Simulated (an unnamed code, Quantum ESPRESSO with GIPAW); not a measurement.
**23Na and 17O NMR of Na2SO4 (Thenardite), calculated**

Wanted: NMR shieldings and quadrupolar couplings for each site of Na2SO4 (Thenardite).

What was measured: 23Na quadrupolar coupling 2.6 MHz and 23Na asymmetry η_Q 0.6, in “Improved Magnetization Transfers among Quadrupolar Nuclei in Two-Dimensional Homonuclear Correlation NMR Experiments Applied to Inorganic Network Structures” (2020; PMC7024165), quoting earlier work. Signs of C_Q are not measured.

Program: Quantum ESPRESSO with GIPAW 8.0dev (patched build). Level of theory: DFT, PBEsol, plane-wave PAW (pslibrary 1.0.0 recipes), scalar-relativistic, GIPAW; a patched development version of the program. Results are calculated unless marked as measured.

This is a report of a sequence of runs, with most program output left out.

### 1. Set-up

Symmetry: Fddd, No. 70, orthorhombic system. Conventional cell: a = 5.868 Å, b = 9.829 Å, c = 12.302 Å, α = 90.00°, β = 90.00°, γ = 90.00°. Nearest to S lie 4 O at 1.49 Å. Nearest to Na lie 6 O at 2.33 to 2.52 Å. O has 1 S at 1.49 Å and 3 Na at 2.33 to 2.52 Å nearest. Farther neighbours and most contacts between anions are not listed.

The cell is an entry of the Crystallography Open Database.

This structure had its atoms relaxed beforehand (DFT, PBEsol, plane-wave PAW, default files (PAW set soft_2), scalar-relativistic, the unnamed code), starting from the database entry, since shieldings follow bond lengths closely.

### 2. Self-consistent run

GIPAW is a response on top of the ground state, so the wavefunctions come first. Their errors pass straight into the induced current, hence the tight threshold. No empty states are asked for: the response is solved without them. The mesh has a spacing of 0.45 Å⁻¹ at most, and the FFT grid is set by hand so that the symmetry maps it on itself, as gipaw.x requires. The PAW files were made with ld1.x from the pslibrary 1.0.0 recipes, with GIPAW reconstruction switched on.

Input file scf.in:

```
&control
  calculation = 'scf'
  prefix = 'x'
  outdir = './tmp/'
  pseudo_dir = './'
/
&system
  ibrav = 0
  nat = 14
  ntyp = 3
  ecutwfc = 75
  ecutrho = 450
  nbnd = 48
  nr1 = 108
  nr2 = 108
  nr3 = 108
/
&electrons
  conv_thr = 1.0d-10
  mixing_beta = 0.7
  electron_maxstep = 100
/
ATOMIC_SPECIES
  S 32.060 S.pbesol-n-kjpaw_psl.1.0.0-gipaw.UPF
  Na 22.990 Na.pbesol-spn-kjpaw_psl.1.0.0-gipaw.UPF
  O 15.999 O.pbesol-n-kjpaw_psl.1.0.0-gipaw.UPF
CELL_PARAMETERS angstrom
  0.00000000 4.91450000 6.15100000
  2.93400000 0.00000000 6.15100000
  2.93400000 4.91450000 0.00000000
ATOMIC_POSITIONS crystal
  S 0.50000000 0.50000000 0.50000000
  S 0.75000000 0.75000000 0.75000000
  Na 0.18554079 0.81445921 0.18554079
  Na 0.81445921 0.18554079 0.81445921
  Na 0.06445921 0.43554079 0.06445921
  Na 0.43554079 0.06445921 0.43554079
  O 0.48848894 0.37459210 0.33215354
  O 0.80476542 0.33215354 0.37459210
  O 0.33215354 0.80476542 0.48848894
  O 0.37459210 0.48848894 0.80476542
  O 0.76151106 0.87540790 0.91784646
  O 0.44523458 0.91784646 0.87540790
  O 0.91784646 0.44523458 0.76151106
  O 0.87540790 0.76151106 0.44523458
K_POINTS automatic
  3 3 3 0 0 0
```

On the command line:

```sh
mpirun -np 8 pw.x -nk 8 -in scf.in > scf.out
```

It converged in 38 cycles to an estimated accuracy of 4e-12 Ry, on 8 irreducible k-points.

### 3. Shieldings

A uniform field breaks periodicity, so gipaw.x applies it as a wave of small q and takes the limit. It solves for the first-order states, builds the induced current and gets the field at each nucleus by Biot–Savart; the PAW spheres add what the smooth waves miss near the nuclei. pawproj makes the reconstruction use the PAW data sets' own projectors.

Input file nmr.in:

```
&inputgipaw
  job = 'nmr'
  prefix = 'x'
  tmp_dir = './tmp/'
  restart_mode = 'from_scratch'
  verbosity = 'low'
  q_gipaw = 0.01
  spline_ps = .true.
  conv_threshold = 1.0d-14
  use_nmr_macroscopic_shape = .false.
  pawproj(1) = .true.
  pawproj(2) = .true.
  pawproj(3) = .true.
/
```

On the command line:

```sh
mpirun -np 8 gipaw.x -in nmr.in > nmr.out
```

The f-sum rule is met to 0.013 of 85.3 (0.02 %). Converged shieldings require that this miss be small, but a small miss does not prove them.

From the symmetric part of each tensor, with principal values σ11 ≤ σ22 ≤ σ33: σ_iso is their mean, the span is σ33 − σ11 and the skew 3(σ_iso − σ22)/span. (gipaw.x prints an anisotropy in another convention.)

```
site  atom no.  atoms in cell  σ_iso (ppm)  span (ppm)   skew
   S         1              2         96.2         5.5  -0.05
  Na         3              4        547.3        20.9   0.25
   O         7              8         82.8       135.2   0.87
```

The macroscopic shape term is switched off. For a spherical sample the valence susceptibility of this run would add about 7 ppm to every site, a rough estimate, since the susceptibility converges slowly and lacks part of the PAW terms. Differences within the crystal don't depend on it, but shieldings of different compounds can't be compared to better than a few ppm without it.

In this run the largest span is that of O (site symmetry 1), with principal values 34.8, 43.5 and 170.0 ppm. On O the most shielded direction lies along its short bond to S: a field along the bond can't mix the bonding orbital with those across it, so the paramagnetic term is smallest there.

How the isotropic values are made up (ppm). The core part is that of the free atom's core; bare is the current of the smooth valence states; the last two are what the PAW spheres add to the diamagnetic and the paramagnetic current:

```
site   core   bare  reconstruction, dia  reconstruction, para
   S  978.8  -59.2                 -4.3                -819.1
  Na  376.7  126.1                108.2                 -63.6
   O  270.5   23.0                 17.5                -228.3
```

### 4. Quadrupolar couplings

23Na, 17O and 33S have a quadrupole moment, which couples to the field gradient and broadens the lines. The gradient is a property of the ground-state density and needs no response; it is taken from a second code that counts the whole PAW charge. C_Q = eQV_zz/h, with Q = 0.104 barn for 23Na, -0.02558 barn for 17O, -0.0694 barn for 33S.

This step: DFT, PBEsol, plane-wave PAW, default files (PAW set soft_2), scalar-relativistic, field gradients (unnamed code), on the same atoms.

Input file input.yaml:

```yaml
crystal:
  lattice:
    - [0.0, 4.9145, 6.151]
    - [2.934, 0.0, 6.151]
    - [2.934, 4.9145, 0.0]
  atoms:
    - { symbol: S, position: [0.5, 0.5, 0.5] }
    - { symbol: S, position: [0.75, 0.75, 0.75] }
    - { symbol: Na, position: [0.1855407905, 0.8144592095, 0.1855407905] }
    - { symbol: Na, position: [0.8144592095, 0.1855407905, 0.8144592095] }
    - { symbol: Na, position: [0.0644592095, 0.4355407905, 0.0644592095] }
    - { symbol: Na, position: [0.4355407905, 0.0644592095, 0.4355407905] }
    - { symbol: O, position: [0.488488937, 0.374592102, 0.3321535399] }
    - { symbol: O, position: [0.8047654211, 0.3321535399, 0.374592102] }
    - { symbol: O, position: [0.3321535399, 0.8047654211, 0.488488937] }
    - { symbol: O, position: [0.374592102, 0.488488937, 0.8047654211] }
    - { symbol: O, position: [0.761511063, 0.875407898, 0.9178464601] }
    - { symbol: O, position: [0.4452345789, 0.9178464601, 0.875407898] }
    - { symbol: O, position: [0.9178464601, 0.4452345789, 0.761511063] }
    - { symbol: O, position: [0.875407898, 0.761511063, 0.4452345789] }
kpoints:
  mp_grid: { grid: [4, 4, 4] }
scf:
  occupations: { method: fixed }
hamiltonian:
  xc: pbesol
output:
  forces: false
  stress: false
  efg: { quadrupole_moments_barn: { S: -0.0694, Na: 0.104, O: -0.02558 } }
```

On the command line:

```sh
dft run input.yaml --threads 8 --pin off --max-ram 16384MiB --backend cpu --events-out ev --progress --plain --runs-dir out
```

Run time: 1.5 s. Hardware: 8 threads; peak memory 0.79 GiB; 8.9 s of CPU time.

gipaw.x (job efg) gives them too; on PAW files it lacks the augmentation charge of neighbouring atoms. V_zz in 10²¹ V/m²:

```
site  unnamed  gipaw.x  η_Q, first  η_Q, second
   S   0.316   -0.241        0.56         0.61
  Na  -1.090   -1.160        0.51         0.37
   O  13.118   12.495        0.10         0.13
```

Among gradients over 0.05 the ratio is farthest from one on S, even in sign; the first column is used below.

Among nuclei of half-integer spin the second-order effect is largest for 17O on O (spin 5/2, C_Q -8.11 MHz): at 9.4 T it moves the centre of gravity of the MAS line by -135 ppm from δ_iso, and by a quarter of that at twice the field, by δ_Q = −(3/40)(C_Q/ν0)²(1 + η²/3)[I(I+1) − 3/4]/[I²(2I−1)²] × 10⁶ ppm with ν0 = 54.3 MHz.

### 5. NMR parameters by site

Covalently bonded atoms count as neighbours within 1.18 times the sum of their radii. Otherwise a cation's neighbours lie within 1.2 times its shortest bond (1.3 for large cations, each anion's radius taken off where they differ), and an anion's are the cations that count it.

```
site  atom no.  atoms in cell                     surroundings     bonds (Å)  σ_iso (ppm)  C_Q (MHz)   η_Q
   S         1              2                              SO4         1.492         96.2      -0.53  0.56
  Na         3              4                             NaO6  2.33 to 2.52        547.3      -2.74  0.51
   O         7              8  non-bridging on S; 4 neighbours  1.49 to 2.52         82.8      -8.11  0.10
```

Simulated spectrum: 23Na fast MAS, 23.5 T (264.8 MHz), central transition to second order, lines broadened by 0.8 ppm; the axis counts ppm from the isotropic position of Na, as −Δσ; rigid lattice, with dipolar and J couplings and satellite transitions left out.

(offset (ppm), intensity): (3.24, 0.00), (2.81, 0.00), (2.39, 0.00), (1.96, 0.01), (1.57, 0.01), (1.15, 0.01), (0.72, 0.02), (0.33, 0.05), (-0.09, 0.20), (-0.52, 0.44), (-0.91, 0.58), (-1.34, 0.69), (-1.76, 0.86), (-2.19, 1.00), (-2.25, 1.00), (-2.58, 0.95), (-3.00, 0.90), (-3.43, 0.96), (-3.59, 0.98), (-3.82, 0.93), (-4.24, 0.66), (-4.67, 0.48), (-5.06, 0.39), (-5.48, 0.27), (-5.91, 0.16), (-6.33, 0.12), (-6.73, 0.09), (-7.15, 0.04), (-7.58, 0.01), (-7.97, 0.01), (-8.39, 0.00), (-8.82, 0.00), (-9.21, 0.00), (-9.63, 0.00), (-10.06, 0.00), (-10.45, 0.00)

Most prominent maxima (ppm: height): -2.25: 1.00, -3.59: 0.98.

Simulated spectrum: 17O static powder, 7.05 T (40.7 MHz), central transition to second order, lines broadened by 29 ppm; the axis counts ppm from the isotropic position of O, as −Δσ; rigid lattice, with dipolar and J couplings and satellite transitions left out.

offset (ppm), intensity and a bar:
```
      698       0.00 
      643       0.00 
      588       0.01 
      532       0.18 #####
      481       0.74 ######################
      456       0.96 #############################
      426       0.70 #####################
      371       0.49 ###############
      320       0.41 ############
      264       0.36 ###########
      209       0.33 ##########
      158       0.31 #########
      103       0.29 #########
       47       0.28 ########
       -8       0.28 ########
      -59       0.27 ########
     -114       0.35 ###########
     -170       0.35 ##########
     -221       0.35 ###########
     -276       0.37 ###########
     -331       0.38 ###########
     -382       0.39 ############
     -437       0.41 ############
     -493       0.44 #############
     -548       0.47 ##############
     -599       0.52 ################
     -654       0.60 ##################
     -710       0.80 ########################
     -744       1.00 ##############################
     -761       0.91 ###########################
     -816       0.66 ####################
     -871       0.56 #################
     -922       0.09 ###
     -978       0.01 
    -1033       0.00 
    -1084       0.00
```

Most prominent maxima (ppm: height): 456: 0.96, -744: 1.00.

### 6. Other settings and structures

Each row names what was changed: the structure as given shows what the relaxation did.

Changes of σ_iso (ppm) against the run above (PBEsol, cutoffs 75 and 450 Ry, mesh 3×3×3).

```
               run  f-sum miss      S    Na      O
structure as given       0.012  +12.4  +1.3  +10.8
```

### 7. Against experiment

```
                       quantity  site  measured  calculated  difference
23Na quadrupolar coupling (MHz)    Na       2.6        2.74       +0.14
          23Na asymmetry η_Q ()    Na       0.6        0.51       -0.09
```

### 8. Outcome

| Quantity | Value |
| --- | --- |
| 23Na shielding without shape term | 547.3 ppm |
| 23Na size of C_Q | 2.74 MHz |
| 17O shielding without shape term | 82.8 ppm |
| 17O size of C_Q | 8.11 MHz |
| 33S shielding without shape term | 96.2 ppm |
| 33S size of C_Q | 0.53 MHz |

In words: 23Na has one site (NaO6), with isotropic shielding 547.3 ppm (shape term left out) and C_Q -2.74 MHz. A shift needs a reference, δ = σ_ref − σ, fixed on measured compounds; these shieldings lie outside the range that the measured compounds cover, so none is given. The couplings are off by up to 5.5 %, good for this level of theory. A finer mesh and a higher cutoff were not carried through on these files. In PBE checks against another PAW code, field gradients made this way came out 2 to 6 % larger on O (three silicas and corundum) and 10 % smaller on Al (corundum alone). This build of gipaw.x prints that it is not audited and that its numbers are no references by themselves. It also reports spline_ps as false although the input sets it; why was not traced. pw.x warned of eigenvalues not converged in some cycles of 1 ground-state run, which then met the threshold.

[Logs are printed without paths, hosts, clocks, repeated set-up lines and the standing remarks that a program may print on its own settings, such as how far it seeks lower states.]

[Hosts, paths, dates, database ids (printed as entryN), source tags and the programs' standing remarks are cut or masked in the printed files.]

[Where no reference line passes its bar on scatter, no shift is given, so a measured shift of this compound may stand uncompared.]
